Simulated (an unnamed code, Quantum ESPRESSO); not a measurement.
## CaPd (Pm-3m): what goes wrong in a phonon run

What do faulty inputs do to a phonon run on CaPd (Pm-3m)?

Main program and level: Quantum ESPRESSO 7.5; DFT PBEsol, scalar-relativistic, plane waves, GBRV ultrasoft pseudopotentials.

### Step 1. Set-up

Symmetry: Pm-3m, No. 221, cubic system. Conventional cell: a = 3.468 Å, b = 3.468 Å, c = 3.468 Å, α = 90.00°, β = 90.00°, γ = 90.00°. Ca has 8 Pd at 3.00 Å nearest. Nearest to Pd lie 8 Ca at 3.00 Å. Farther neighbours are not listed.

### Step 2. Ground state

Perturbation theory inherits every error of the wavefunctions, so the threshold is set near the limit of the arithmetic. Occupations are smeared.

The input, scf.in:

```
 &control
    calculation='scf',
    prefix='x',
    outdir='./tmp',
    pseudo_dir='./pseudo',
    tprnfor=.true.,
    tstress=.true.,
 /
 &system
    ibrav=1,
    celldm(1)=6.55398144,
    nat=2,
    ntyp=2,
    ecutwfc=40.0,
    ecutrho=240.0,
    occupations='smearing',
    smearing='mv',
    degauss=0.02,
 /
 &electrons
    conv_thr=1.0d-12,
    mixing_beta=0.7,
    electron_maxstep=100,
 /
ATOMIC_SPECIES
 Ca     40.0780  Ca.upf
 Pd    106.4200  Pd.upf
ATOMIC_POSITIONS crystal
 Ca     0.000000000   0.000000000   0.000000000
 Pd     0.500000000   0.500000000   0.500000000
K_POINTS automatic
 10 10 10 0 0 0
```

On the command line:

```
> OMP_NUM_THREADS=1 mpirun -n 4 pw.x -nk 4 -in scf.in > scf.out
```

Log:

```text
[banners, grids, parts of the stress and lines that vanish by symmetry left out]
Program PWSCF v.7.5
     bravais-lattice index     =            1
     lattice parameter (alat)  =       6.5540  a.u.
[...]
kinetic-energy cutoff     =      40.0000  Ry
     charge density cutoff     =     240.0000  Ry
     scf convergence threshold =      1.0E-12
[...]
Exchange-correlation= SLA  PW   PSX  PSC
                           (   1   4  10   8   0   0   0)
[...]
48 Sym. Ops., with inversion, found
[...]
number of k points=    56  Marzari-Vanderbilt smearing, width (Ry)=  0.0200
[...]
End of self-consistent calculation
[...]
the Fermi energy is    11.7323 ev
!    total energy              =    -273.57524444 Ry
[...]
convergence has been achieved in  19 iterations
[...]
atom    1 type  1   force =     0.00000000    0.00000000    0.00000000
     atom    2 type  2   force =     0.00000000    0.00000000    0.00000000
     Total force =     0.000000     Total SCF correction =     0.000000
[...]
total   stress  (Ry/bohr**3)                   (kbar)     P=        0.22
[...]
XML data file, charge density, pseudopotentials, collected wavefunctions

   JOB DONE.
```

Run time: 5.2 s. Hardware: 4 MPI ranks of AMD EPYC 9R45, shared host; 20 s of CPU time.

This step gave:

```
volume per atom   : 20.86 Å³
pressure          : 0.02200 GPa
gap on the k-mesh : 0 eV
```

The cell stands at 0.022 GPa, close enough for phonons.

### Step 3. Zone-centre response

At q = 0 one unit cell holds all displacements; symmetry groups them into irreducible representations that are solved one by one. With smeared occupations no response to a homogeneous field can be asked.

The input, ph.in:

```
phonons
 &inputph
    prefix='x',
    outdir='./tmp',
    fildyn='g.dyn',
    tr2_ph=1.0d-18,
    alpha_mix(1)=0.4,
    nmix_ph=8,
 /
0.000000000 0.000000000 0.000000000
```

On the command line:

```
> OMP_NUM_THREADS=1 mpirun -n 4 ph.x -nk 4 -in ph.in > ph.out
```

Log:

```text
[banners, grids, parts of the stress and lines that vanish by symmetry left out]
[banner, memory and clock lines left out]
Program PHONON v.7.5

     ./tmp/x.save/

     IMPORTANT: XC functional enforced from input :
     Exchange-correlation= PBESOL
                           (   1   4  10   8   0   0   0)
     Any further DFT definition will be discarded
     Please, verify this is what you really want

     G-vector sticks info

     negative rho (up, down):  7.982E-02 0.000E+00
     Reading collected, re-writing distributed wavefunctions in ./tmp/

     Number and degeneracy of irreps per q-point
       N         xq(1)         xq(2)         xq(3)   N irreps
       1   0.000000000   0.000000000   0.000000000       2
        3   3

     Calculation of q =    0.0000000   0.0000000   0.0000000

     phonons

     bravais-lattice index     =            1
     lattice parameter (alat)  =       6.5540  a.u.
     unit-cell volume          =     281.5241 (a.u.)^3
     number of atoms/cell      =            2
     number of atomic types    =            2
     kinetic-energy cut-off    =      40.0000  Ry
     charge density cut-off    =     240.0000  Ry
     convergence threshold     =      1.0E-18
     beta                      =       0.4000
     number of iterations used =            8
     Exchange-correlation= PBESOL
                           (   1   4  10   8   0   0   0)

     celldm(1)=    6.55398  celldm(2)=    0.00000  celldm(3)=    0.00000
     celldm(4)=    0.00000  celldm(5)=    0.00000  celldm(6)=    0.00000

     crystal axes: (cart. coord. in units of alat)
               a(1) = (  1.0000  0.0000  0.0000 )
               a(2) = (  0.0000  1.0000  0.0000 )
               a(3) = (  0.0000  0.0000  1.0000 )

     reciprocal axes: (cart. coord. in units 2 pi/alat)
               b(1) = (  1.0000  0.0000  0.0000 )
               b(2) = (  0.0000  1.0000  0.0000 )
               b(3) = (  0.0000  0.0000  1.0000 )

     Atoms inside the unit cell:

     Cartesian axes

     site n.  atom      mass           positions (alat units)
        1  Ca     40.0780   tau(    1) = (    0.00000    0.00000    0.00000  )
        2  Pd    106.4200   tau(    2) = (    0.50000    0.50000    0.50000  )

     Computing dynamical matrix for
                    q = (   0.0000000   0.0000000   0.0000000 )

     49 Sym.Ops. (with q -> -q+G )

     G cutoff =  261.1331  (  17773 G-vectors)     FFT grid: ( 36, 36, 36)
     G cutoff =  174.0887  (   9771 G-vectors)  smooth grid: ( 27, 27, 27)

     number of k points=    56  Marzari-Vanderbilt smearing, width (Ry)=  0.0200
                       cart. coord. in units 2pi/alat
        k(    1) = (   0.0000000   0.0000000   0.0000000), wk =   0.0020000
        k(    2) = (   0.0000000   0.0000000   0.1000000), wk =   0.0120000
        k(    3) = (   0.0000000   0.0000000   0.2000000), wk =   0.0120000
        [... further k-points left out ...]

     PseudoPot. # 1 for Ca read from file:
     ./pseudo/Ca.upf
     Pseudo is Ultrasoft + core correction, Zval = 10.0
     Using radial grid of  845 points,  6 beta functions with:
                l(1) =   0
                l(2) =   0
                l(3) =   1
                l(4) =   1
                l(5) =   2
                l(6) =   2
     Q(r) pseudized with  8 coefficients,  rinner =    1.500   1.500   1.500
                                                       1.500   1.500

     PseudoPot. # 2 for Pd read from file:
     ./pseudo/Pd.upf
     Pseudo is Ultrasoft + core correction, Zval = 16.0
     Using radial grid of  887 points,  6 beta functions with:
                l(1) =   0
                l(2) =   0
                l(3) =   1
                l(4) =   1
                l(5) =   2
                l(6) =   2
     Q(r) pseudized with  8 coefficients,  rinner =    1.130   1.130   1.130
                                                       1.130   1.130

     Mode symmetry, O_h (m-3m)  point group:

     Atomic displacements:
     There are    2 irreducible representations

     Representation     1      3 modes -  To be done

     Representation     2      3 modes -  To be done

     Alpha used in Ewald sum =   2.3000

     negative rho (up, down):  7.982E-02 0.000E+00

     Representation #   1 modes #   1   2   3

     Self-consistent Calculation
      thresh= 1.000E-02 alpha_mix =  0.400 |ddv_scf|^2 =  8.245E-06
      thresh= 2.871E-04 alpha_mix =  0.400 |ddv_scf|^2 =  2.033E-07
      thresh= 4.509E-05 alpha_mix =  0.400 |ddv_scf|^2 =  1.381E-08
      thresh= 1.175E-05 alpha_mix =  0.400 |ddv_scf|^2 =  5.550E-10
      thresh= 2.356E-06 alpha_mix =  0.400 |ddv_scf|^2 =  9.253E-12
      thresh= 3.042E-07 alpha_mix =  0.400 |ddv_scf|^2 =  3.686E-13
      thresh= 6.071E-08 alpha_mix =  0.400 |ddv_scf|^2 =  2.682E-14
      thresh= 1.638E-08 alpha_mix =  0.400 |ddv_scf|^2 =  1.493E-16
      thresh= 1.222E-09 alpha_mix =  0.400 |ddv_scf|^2 =  1.709E-17
      thresh= 4.133E-10 alpha_mix =  0.400 |ddv_scf|^2 =  6.543E-20

     End of self-consistent calculation

     Convergence has been achieved

     Representation #   2 modes #   4   5   6

     Self-consistent Calculation
      thresh= 1.000E-02 alpha_mix =  0.400 |ddv_scf|^2 =  2.149E-06
      thresh= 1.466E-04 alpha_mix =  0.400 |ddv_scf|^2 =  6.097E-08
      thresh= 2.469E-05 alpha_mix =  0.400 |ddv_scf|^2 =  3.508E-09
      thresh= 5.923E-06 alpha_mix =  0.400 |ddv_scf|^2 =  1.809E-10
      thresh= 1.345E-06 alpha_mix =  0.400 |ddv_scf|^2 =  1.748E-12
      thresh= 1.322E-07 alpha_mix =  0.400 |ddv_scf|^2 =  2.027E-13
      thresh= 4.502E-08 alpha_mix =  0.400 |ddv_scf|^2 =  3.096E-15
      thresh= 5.564E-09 alpha_mix =  0.400 |ddv_scf|^2 =  4.105E-17
      thresh= 6.407E-10 alpha_mix =  0.400 |ddv_scf|^2 =  5.022E-18
      thresh= 2.241E-10 alpha_mix =  0.400 |ddv_scf|^2 =  7.037E-20

     End of self-consistent calculation

     Convergence has been achieved

     Number of q in the star =    1
     List of q in the star:
          1   0.000000000   0.000000000   0.000000000

     Diagonalizing the dynamical matrix

     q = (    0.000000000   0.000000000   0.000000000 )

 **************************************************************************
     freq (    1) =      -0.231754 [THz] =      -7.730489 [cm-1]
     freq (    2) =      -0.231754 [THz] =      -7.730489 [cm-1]
     freq (    3) =      -0.231754 [THz] =      -7.730489 [cm-1]
     freq (    4) =       4.825785 [THz] =     160.970860 [cm-1]
     freq (    5) =       4.825785 [THz] =     160.970860 [cm-1]
     freq (    6) =       4.825785 [THz] =     160.970860 [cm-1]
 **************************************************************************

     Mode symmetry, O_h (m-3m)  point group:

     freq (   1-   3) =         -7.7  [cm-1]   --> T_1u G_15  G_4- I
     freq (   4-   6) =        161.0  [cm-1]   --> T_1u G_15  G_4- I
```

Run time: 41 s. Hardware: 4 MPI ranks.

Numbers from this step:

| Quantity | Value |
| --- | --- |
| largest acoustic frequency at the zone centre before the sum rule | -7.73 cm⁻¹ |
| highest optical zone-centre mode (no LO-TO term) | 161.0 cm⁻¹ |
| lowest optical zone-centre mode | 161.0 cm⁻¹ |

The acoustic modes at Γ come out as far as 7.7 cm⁻¹ from zero, where they should vanish, a small numerical error.

### Step 4. Zone-centre response: a misspelt key

It starts from a fresh copy of the ground state of step 2.

The input, ph.in:

```
phonons
 &inputph
    prefix='x',
    outdir='./tmp',
    fildyn='b.dyn',
    tr2_ph=1.0d-18,
    alpha_mix(1)=0.4,
    nmix_ph=8,
    tr2ph=1.0d-14,
 /
0.000000000 0.000000000 0.000000000
```

Log:

```text
[banner, memory and clock lines left out]
Program PHONON v.7.5

 %%%%%%%%%%%%%%%%%%%%%%%%%%%%%%%%%%%%%%%%%%%%%%%%%%%%%%%%%%%%%%%%%%%%%%%%%%%%%%
     Error in routine  read_namelists (1):
      bad line in namelist &inputph: "    tr2ph=1.0d-14," (error could be in the previous line)
 %%%%%%%%%%%%%%%%%%%%%%%%%%%%%%%%%%%%%%%%%%%%%%%%%%%%%%%%%%%%%%%%%%%%%%%%%%%%%%

     stopping ...
[abort message of the MPI launcher left out]
[abort message of the MPI launcher left out]
```

Run time: 0.63 s. Hardware: 4 MPI ranks.

The program refused the input: “Error in routine read_namelists (1): bad line in namelist &inputph: " tr2ph=1.0d-14," (error could be in the previous line)”.

The fault: a misspelt key.

The parser knows a fixed set of names; the spelling has to be mended.

### Step 5. Ground state: a cutoff far too low

scf.in, as its differences from that of step 2:

```diff
@@ -13,4 +13,4 @@
     ntyp=2,
-    ecutwfc=40.0,
-    ecutrho=240.0,
+    ecutwfc=6.0,
+    ecutrho=36.0,
     occupations='smearing',
@@ -20,5 +20,5 @@
  &electrons
-    conv_thr=1.0d-12,
+    conv_thr=1.0d-10,
     mixing_beta=0.7,
-    electron_maxstep=100,
+    electron_maxstep=60,
  /
```

On the command line:

```
> OMP_NUM_THREADS=1 mpirun -n 4 pw.x -nk 4 -in scf.in > scf.out
```

Log:

```text
[banners, grids, parts of the stress and lines that vanish by symmetry left out]
[banner, memory and clock lines left out]
Program PWSCF v.7.5

[...]
kinetic-energy cutoff     =       6.0000  Ry
     charge density cutoff     =      36.0000  Ry
     scf convergence threshold =      1.0E-10
[...]
Exchange-correlation= SLA  PW   PSX  PSC
                           (   1   4  10   8   0   0   0)
[...]
48 Sym. Ops., with inversion, found
[...]
number of k points=    56  Marzari-Vanderbilt smearing, width (Ry)=  0.0200
[...]
End of self-consistent calculation
[...]
the Fermi energy is    19.3314 ev
!    total energy              =    -227.91481887 Ry
[...]
convergence has been achieved in  11 iterations
[...]
atom    1 type  1   force =     0.00000000    0.00000000    0.00000000
     atom    2 type  2   force =     0.00000000    0.00000000    0.00000000
     Total force =     0.000000     Total SCF correction =     0.000000
[...]
total   stress  (Ry/bohr**3)                   (kbar)     P=   -19949.39
[...]
XML data file, charge density, pseudopotentials, collected wavefunctions
```

It took 1.2 s on 4 MPI ranks; 3.8 s of CPU time.

The run ended normally, but on settings that are not sound.

The fault: a cutoff far too low; the pressure is -1995 GPa against 0.02200 GPa in the sound run.

The basis can't describe the potentials; the cutoff belongs at or above the value recommended for the files.

### Step 6. Zone-centre response: a cutoff far too low

The response is run on the faulty ground state of the step before.

It starts from a fresh copy of the ground state of step 5.

ph.in, as its differences from that of step 4:

```diff
@@ -8,3 +8,3 @@
     nmix_ph=8,
-    tr2ph=1.0d-14,
+    niter_ph=50,
  /
```

On the command line:

```
> OMP_NUM_THREADS=1 mpirun -n 4 ph.x -nk 4 -in ph.in > ph.out
```

Log:

```text
[banners, grids, parts of the stress and lines that vanish by symmetry left out]
[banner, memory and clock lines left out]
Program PHONON v.7.5

[...]
Exchange-correlation= PBESOL
                           (   1   4  10   8   0   0   0)
[...]
kinetic-energy cut-off    =       6.0000  Ry
     charge density cut-off    =      36.0000  Ry
     convergence threshold     =      1.0E-18
[...]
Exchange-correlation= PBESOL
                           (   1   4  10   8   0   0   0)
[...]
q = (   0.0000000   0.0000000   0.0000000 )
     49 Sym.Ops. (with q -> -q+G )
     G cutoff =   39.1700  (   1021 G-vectors)     FFT grid: ( 15, 15, 15)
     G cutoff =   26.1133  (    587 G-vectors)  smooth grid: ( 12, 12, 12)
     number of k points=    56  Marzari-Vanderbilt smearing, width (Ry)=  0.0200
[...]
Mode symmetry, O_h (m-3m)  point group:
[...]
Representation #   1 modes #   1   2   3
[...]
End of self-consistent calculation
     Convergence has been achieved
     Representation #   2 modes #   4   5   6
[...]
End of self-consistent calculation
     Convergence has been achieved
[...]
q = (    0.000000000   0.000000000   0.000000000 )
[...]
freq (    1) =      -4.616934 [THz] =    -154.004336 [cm-1]
     freq (    2) =      -4.616934 [THz] =    -154.004336 [cm-1]
     freq (    3) =      -4.616934 [THz] =    -154.004336 [cm-1]
     freq (    4) =      -2.389961 [THz] =     -79.720522 [cm-1]
     freq (    5) =      -2.389961 [THz] =     -79.720522 [cm-1]
     freq (    6) =      -2.389961 [THz] =     -79.720522 [cm-1]
[...]
Mode symmetry, O_h (m-3m)  point group:
     freq (   1-   3) =       -154.0  [cm-1]   --> T_1u G_15  G_4- I
     freq (   4-   6) =        -79.7  [cm-1]   --> T_1u G_15  G_4- I
```

The job ended after 2.9 s (4 MPI ranks).

The program raised no error, yet the settings are not those of a careful run.

The fault: a cutoff far too low; the modes run from -154 to -80 cm⁻¹, where the sound run has -8 to 161 cm⁻¹.

The basis can't describe the potentials; the cutoff belongs at or above the value recommended for the files.

### Step 7. Results

| Property | Result |
| --- | --- |
| A misspelt key (ph.x) | refused: Error in routine read_namelists (1): bad line in namelist &inputph: " tr2ph=1.0d-14," (error could be in the previous line) |
| A cutoff far too low (pw.x) | ran to the end; the pressure is -1995 GPa against 0.02200 GPa in the sound run |
| A cutoff far too low (ph.x) | ran to the end; the modes run from -154 to -80 cm⁻¹, where the sound run has -8 to 161 cm⁻¹ |

In words: An error message ends the chain for a misspelt key. It runs on without an error for a cutoff far too low; there the results, not the exit status, have to be read.

[Host names and launcher messages were left out of these logs when they were recorded.]

[Logs are printed without paths, hosts, clocks, repeated set-up lines and the standing remarks that a program may print on its own settings, such as how far it seeks lower states.]

[Hosts, paths, dates, database ids (printed as entryN), source tags and the programs' standing remarks are cut or masked in the printed files.]
